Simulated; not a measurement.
# Optical spectrum of Cs2SnI6, level by level

Settings are changed, step by step, from a base run on Cs2SnI6.

Main program and level: unnamed code; DFT, PBE, plane-wave PAW, default files, scalar-relativistic, independent-particle optical response without local fields.

**1. Set-up**

It takes space group Fm-3m (No. 225, cubic). Conventional cell: a = 11.628 Å, b = 11.628 Å, c = 11.628 Å, α = 90.00°, β = 90.00°, γ = 90.00°. Cs has 12 I at 4.11 Å nearest. I has 1 Sn at 2.85 Å and 4 Cs at 4.11 Å nearest. Nearest to Sn lie 6 I at 2.85 Å. Farther neighbours and most contacts between anions are not listed.

As a file:

```cif
data_structure
_symmetry_space_group_name_H-M 'P 1'
_symmetry_Int_Tables_number 1
_cell_length_a 8.2220
_cell_length_b 8.2220
_cell_length_c 8.2220
_cell_angle_alpha 60.000
_cell_angle_beta 60.000
_cell_angle_gamma 60.000
_cell_volume 393.02
loop_
_atom_site_label
_atom_site_type_symbol
_atom_site_fract_x
_atom_site_fract_y
_atom_site_fract_z
_atom_site_occupancy
Cs1 Cs 0.75000 0.75000 0.75000 1
Cs2 Cs 0.25000 0.25000 0.25000 1
I3 I 0.75464 0.75464 0.24536 1
I4 I 0.24536 0.24536 0.75464 1
I5 I 0.75464 0.24536 0.75464 1
I6 I 0.24536 0.75464 0.75464 1
I7 I 0.24536 0.75464 0.24536 1
I8 I 0.75464 0.24536 0.24536 1
Sn9 Sn 0.00000 0.00000 0.00000 1
```

**2. Spectrum**

The spectrum is a sum over vertical transitions between filled and empty bands at the fixed density, so many empty bands are needed.

The input, input.yaml:

```yaml
crystal:
  lattice:
    - [0.0, 5.8138, 5.8138]
    - [5.8138, 0.0, 5.8138]
    - [5.8138, 5.8138, 0.0]
  atoms:
    - { symbol: Cs, position: [0.75, 0.75, 0.75] }
    - { symbol: Cs, position: [0.25, 0.25, 0.25] }
    - { symbol: I, position: [0.75464, 0.75464, 0.24536] }
    - { symbol: I, position: [0.24536, 0.24536, 0.75464] }
    - { symbol: I, position: [0.75464, 0.24536, 0.75464] }
    - { symbol: I, position: [0.24536, 0.75464, 0.75464] }
    - { symbol: I, position: [0.24536, 0.75464, 0.24536] }
    - { symbol: I, position: [0.75464, 0.24536, 0.24536] }
    - { symbol: Sn, position: [0.0, 0.0, 0.0] }
kpoints:
  mp_grid: { grid: [4, 4, 4] }
scf:
  occupations: { method: gaussian, width: 0.02 }
hamiltonian:
  xc: pbe
  pseudopotentials: { kind: paw }
output:
  optics:
    e_range: [0, 14]
    de: 0.05
    sigma: 0.15
    nscf_kmesh: { grid: [4, 4, 4] }
    bands: { spectra_wanted_up_to: 14 }
```

Started as:

```sh
$ dft run input.yaml --threads 4 --pin off --max-ram 8192MiB --backend cpu --events-out ev --progress --plain --runs-dir out
```

Numbers of over 12 decimals in the logs are rounded to 6 here.

The program printed:

```text
[...]
Crystal: 9 atoms, lattice volume = 393.016 Å³
Basis set: ecut = 420 eV, 7727 PW (Γ)
Bands: 81, of which v1, the nominal top of the filled ones, is band 67 counted from 1 (66 counted from 0)
[...]
Space group: Fm-3m (ITA 225), of the structure as read, at distance tolerance 7.3e-5 Å
k-points: 8 of 64
[...]
preconditioner: auto → Resta (q_TF=auto, 2.280 Å⁻¹)  ε∞=3.1  [insulator: Δε(μ)=0.173 eV  Ē_g=10.087 eV  σ=0.020 eV  W_gap=1.00  n_scr=64 (ndim 8)  ℏωp=14.5 eV  f_vac=0.063  D(μ)=0.00/eV (n_scr^D=0)  ε∞_Penn≈3.1]
[...]
SCF 1 converged in 10 iterations: F = -62451.364363 eV  dr2 = 8.85e-12
[...]
SCF converged after 10 iterations
Free energy (F): -62451.364363 eV
[...]
Fermi energy:    4.752973 eV
[...]
(head of the table of spectra)
# eps_inf(xx yy zz) = 5.825590 5.825590 5.825590
# eps_inf_bands = all
# eps_inf_summed_bands(xx yy zz) = 5.761481 5.761481 5.761481
# eps_inf_completed(xx yy zz) = 5.825590 5.825590 5.825590
# k_sum = mesh_cells
# eps2_relative_error = 0.0015
# eps_inf_relative_error = 0.0040
# f_sum_n_eff(xx yy zz) = 76.289716 76.289716 76.289716 of n_electrons = 134.000000
# f_sum_n_eff_momentum_only(xx yy zz) = 57.338754 57.338754 57.338754
# n_bands = 177
# n_bands_set_by = photon_energy
# valid_up_to_ev = 19.800820
# evaluated_top_ev = 65.850000
# all_electron_strengths = true
# band_completion = completed
# lanczos_steps = 6
# wanted_up_to_ev = 14.000000
# change_inside_cells = 0.0001 (estimated)
```

It took 2.3 min on 4 threads of Arm Neoverse V1, shared host; peak memory 2.2 GiB; 8.3 min of CPU time.

Read-outs, printed or worked out from the files:

| Item | Value |
| --- | --- |
| electronic dielectric constant ε∞, mean over x, y and z (by symmetry where fewer were run) | 5.826 |
| absorption onset, first axis (α over 10⁴ cm⁻¹, or the direct gap if that lies higher) | 0.6682 eV |
| main peak of Im epsilon, first axis | 6.259 eV |
| photocurrent from vertical transitions in a film 500 nm thick on a perfect mirror (two passes), AM1.5G, no front reflection, all carriers collected | 59.59 mA/cm² |
| least direct gap on the mesh | 0.1582 eV |
| bands summed | 177 |
| spectra valid up to | 19.80 eV |
| program's estimate of the k-sum error in Im epsilon | 0.15 % |
| electrons in the f-sum | 76.29 |

The Im ε, any direction has structure finer than the step of the table below, so its rows give means over 0.5 eV, whole bins alone (the curve runs from 0 to 14 eV). Peaks (eV: height): 1.55: 1.88, 4.15: 5.53, 6.25: 8.16, 8.50: 4.75, 13.15: 2.56.

Table of Im ε, any direction by photon energy; means over each step:

```
photon energy (eV)  Im ε, any direction
               0.5                0.296
               1.0                 1.53
               1.5                 1.74
               2.0                 1.07
               2.5                0.460
               3.0                0.282
               3.5                0.439
               4.0                 4.17
               4.5                 4.54
               5.0                 4.68
               5.5                 5.24
               6.0                 6.90
               6.5                 6.83
               7.0                 4.53
               7.5                 3.86
               8.0                 3.47
               8.5                 4.45
               9.0                 3.74
               9.5                 2.61
              10.0                 2.10
              10.5                 1.66
              11.0                 1.26
              11.5                 1.26
              12.0                 1.37
              12.5                 1.77
              13.0                 2.32
              13.5                 2.07
```

**3. Functional LDA**

Another local or semilocal functional on the same cell shows how much of the result is the choice of functional.

This step: DFT, LDA, plane-wave PAW, default files, scalar-relativistic, independent-particle optical response without local fields.

input.yaml: that of step 2 with these lines changed.

```diff
@@ -20,3 +20,3 @@
 hamiltonian:
-  xc: pbe
+  xc: lda
   pseudopotentials: { kind: paw }
```

The program printed:

```text
[...]
Crystal: 9 atoms, lattice volume = 393.016 Å³
Basis set: ecut = 420 eV, 7727 PW (Γ)
Bands: 81, of which v1, the nominal top of the filled ones, is band 67 counted from 1 (66 counted from 0)
[...]
k-points: 8 of 64
[...]
SCF 1 converged in 9 iterations: F = -61032.568656 eV  dr2 = 5.54e-12
[...]
SCF converged after 9 iterations
Free energy (F): -61032.568656 eV
[...]
Fermi energy:    4.408685 eV
[...]
(head of the table of spectra)
# intraband_term = drude
# n_periodic_directions = 3
# eps1_interband_at_0(xx yy zz xy xz yz) = 6.412774 6.412774 6.412774 0.000000 0.000000 0.000000
# eps1_interband_at_0_completed(xx yy zz) = 6.478387 6.478387 6.478387
# k_sum = mesh_cells
# eps2_relative_error = 0.0004
# drude_weight_relative_error = 0.1029
# eps1_interband_at_0_relative_error = 0.0119
# f_sum_interband_n_eff(xx yy zz) = 75.884767 75.884767 75.884767
# f_sum_interband_n_eff_momentum_only(xx yy zz) = 57.272005 57.272005 57.272005
# fermi_ev = 4.418838
# fermi_mp_grid = 4 4 4
# fermi_mp_shift = 0 0 0
# occupation_method = gaussian
# smearing_width_ev = 2e-2
# drude_damping_ev = 0e0
# drude_plasma_energy_squared_ev2(xx yy zz xy xz yz) = 0.014595 0.014595 0.014595 -0.000000 -0.000000 -0.000000
# drude_plasma_energy_ev(xx yy zz) = 0.120809 0.120809 0.120809
# f_sum_intraband_n_eff(xx yy zz) = 0.004160 0.004160 0.004160
# f_sum_n_eff(xx yy zz) = 75.888927 75.888927 75.888927 of n_electrons = 134.000000
```

Run time: 9.8 min. Hardware: 4 threads; peak memory 2 GiB; 30 min of CPU time.

Read-outs, printed or worked out from the files:

```
main peak of the optical conductivity above 1 eV, first axis : 6.147 eV
Drude plasma energy, first axis                              : 0.1208 eV
spectra valid up to                                          : 19.64 eV
program's estimate of the k-sum error in Im epsilon          : 0.04 %
electrons in the f-sum                                       : 75.89
```

Bands touch or overlap by little at this level, so the carriers are few and their weight hangs on smearing, mesh and functional.

The runs together. Im ε against photon energy; read off at these points:

```
photon energy (eV)  base run  functional LDA
              0.00         0               -
              0.50     0.100           0.770
              1.00      1.59            1.83
              1.50      1.84            2.01
              2.00      1.04            1.01
              2.50     0.390           0.448
              3.00     0.277           0.228
              3.50     0.272           0.619
              4.00      4.65            5.66
              4.15      5.53            5.49
              4.50      4.23            4.58
              5.00      4.58            4.97
              5.50      5.26            6.01
              6.00      6.89            8.08
              6.10      7.69            8.21
              6.25      8.16            7.85
              6.50      7.13            5.52
              7.00      4.56            4.71
              7.50      3.90            3.52
              8.00      3.50            3.58
              8.50      4.75            4.48
              9.00      3.76            3.40
              9.50      2.54            2.52
             10.00      2.07            1.89
             10.50      1.70            1.57
             11.00      1.21            1.17
             11.50      1.25            1.31
             12.00      1.37            1.56
             12.50      1.77            1.96
             13.00      2.32            2.54
             13.15      2.56            2.30
             13.50      2.16            1.48
             14.00      1.55            1.83
```

**4. What came out**

```yaml
electronic_dielectric_constant_eps_infinity_mean_over_x_y_and_z_by_symmetry_where_fewer_were_run_independent_particles: 5.83
absorption_onset_first_axis_alpha_over_1e4_cm_minus1_or_the_direct_gap_if_that_lies_higher: 0.668 eV
main_peak_of_im_epsilon_first_axis: 6.26 eV
photocurrent_from_vertical_transitions_in_a_film_500_nm_thick_on_a_perfect_mirror_two_passes_am1p5g_no_front_reflection_all_carriers_collected: 59.6 mA/cm²
```

The absorption coefficient passes 10⁴ cm⁻¹ only at 0.67 eV, 0.51 eV above the least direct gap: the lowest transitions are weak or forbidden for this polarisation, or few states take part. Excitons and phonon-assisted transitions are missing, and so are local fields; PBE gaps are as a rule too small, which pulls the onset down and ε∞ up. In the base run ε includes the program's bounded estimate of what the bands above those summed add. Spin-orbit coupling is left out although heavy atoms are present.

[Logs are printed without paths, hosts, clocks, repeated set-up lines and the standing remarks that a program may print on its own settings, such as how far it seeks lower states.]

[Hosts, paths, dates, database ids (printed as entryN), source tags and the programs' standing remarks are cut or masked in the printed files.]
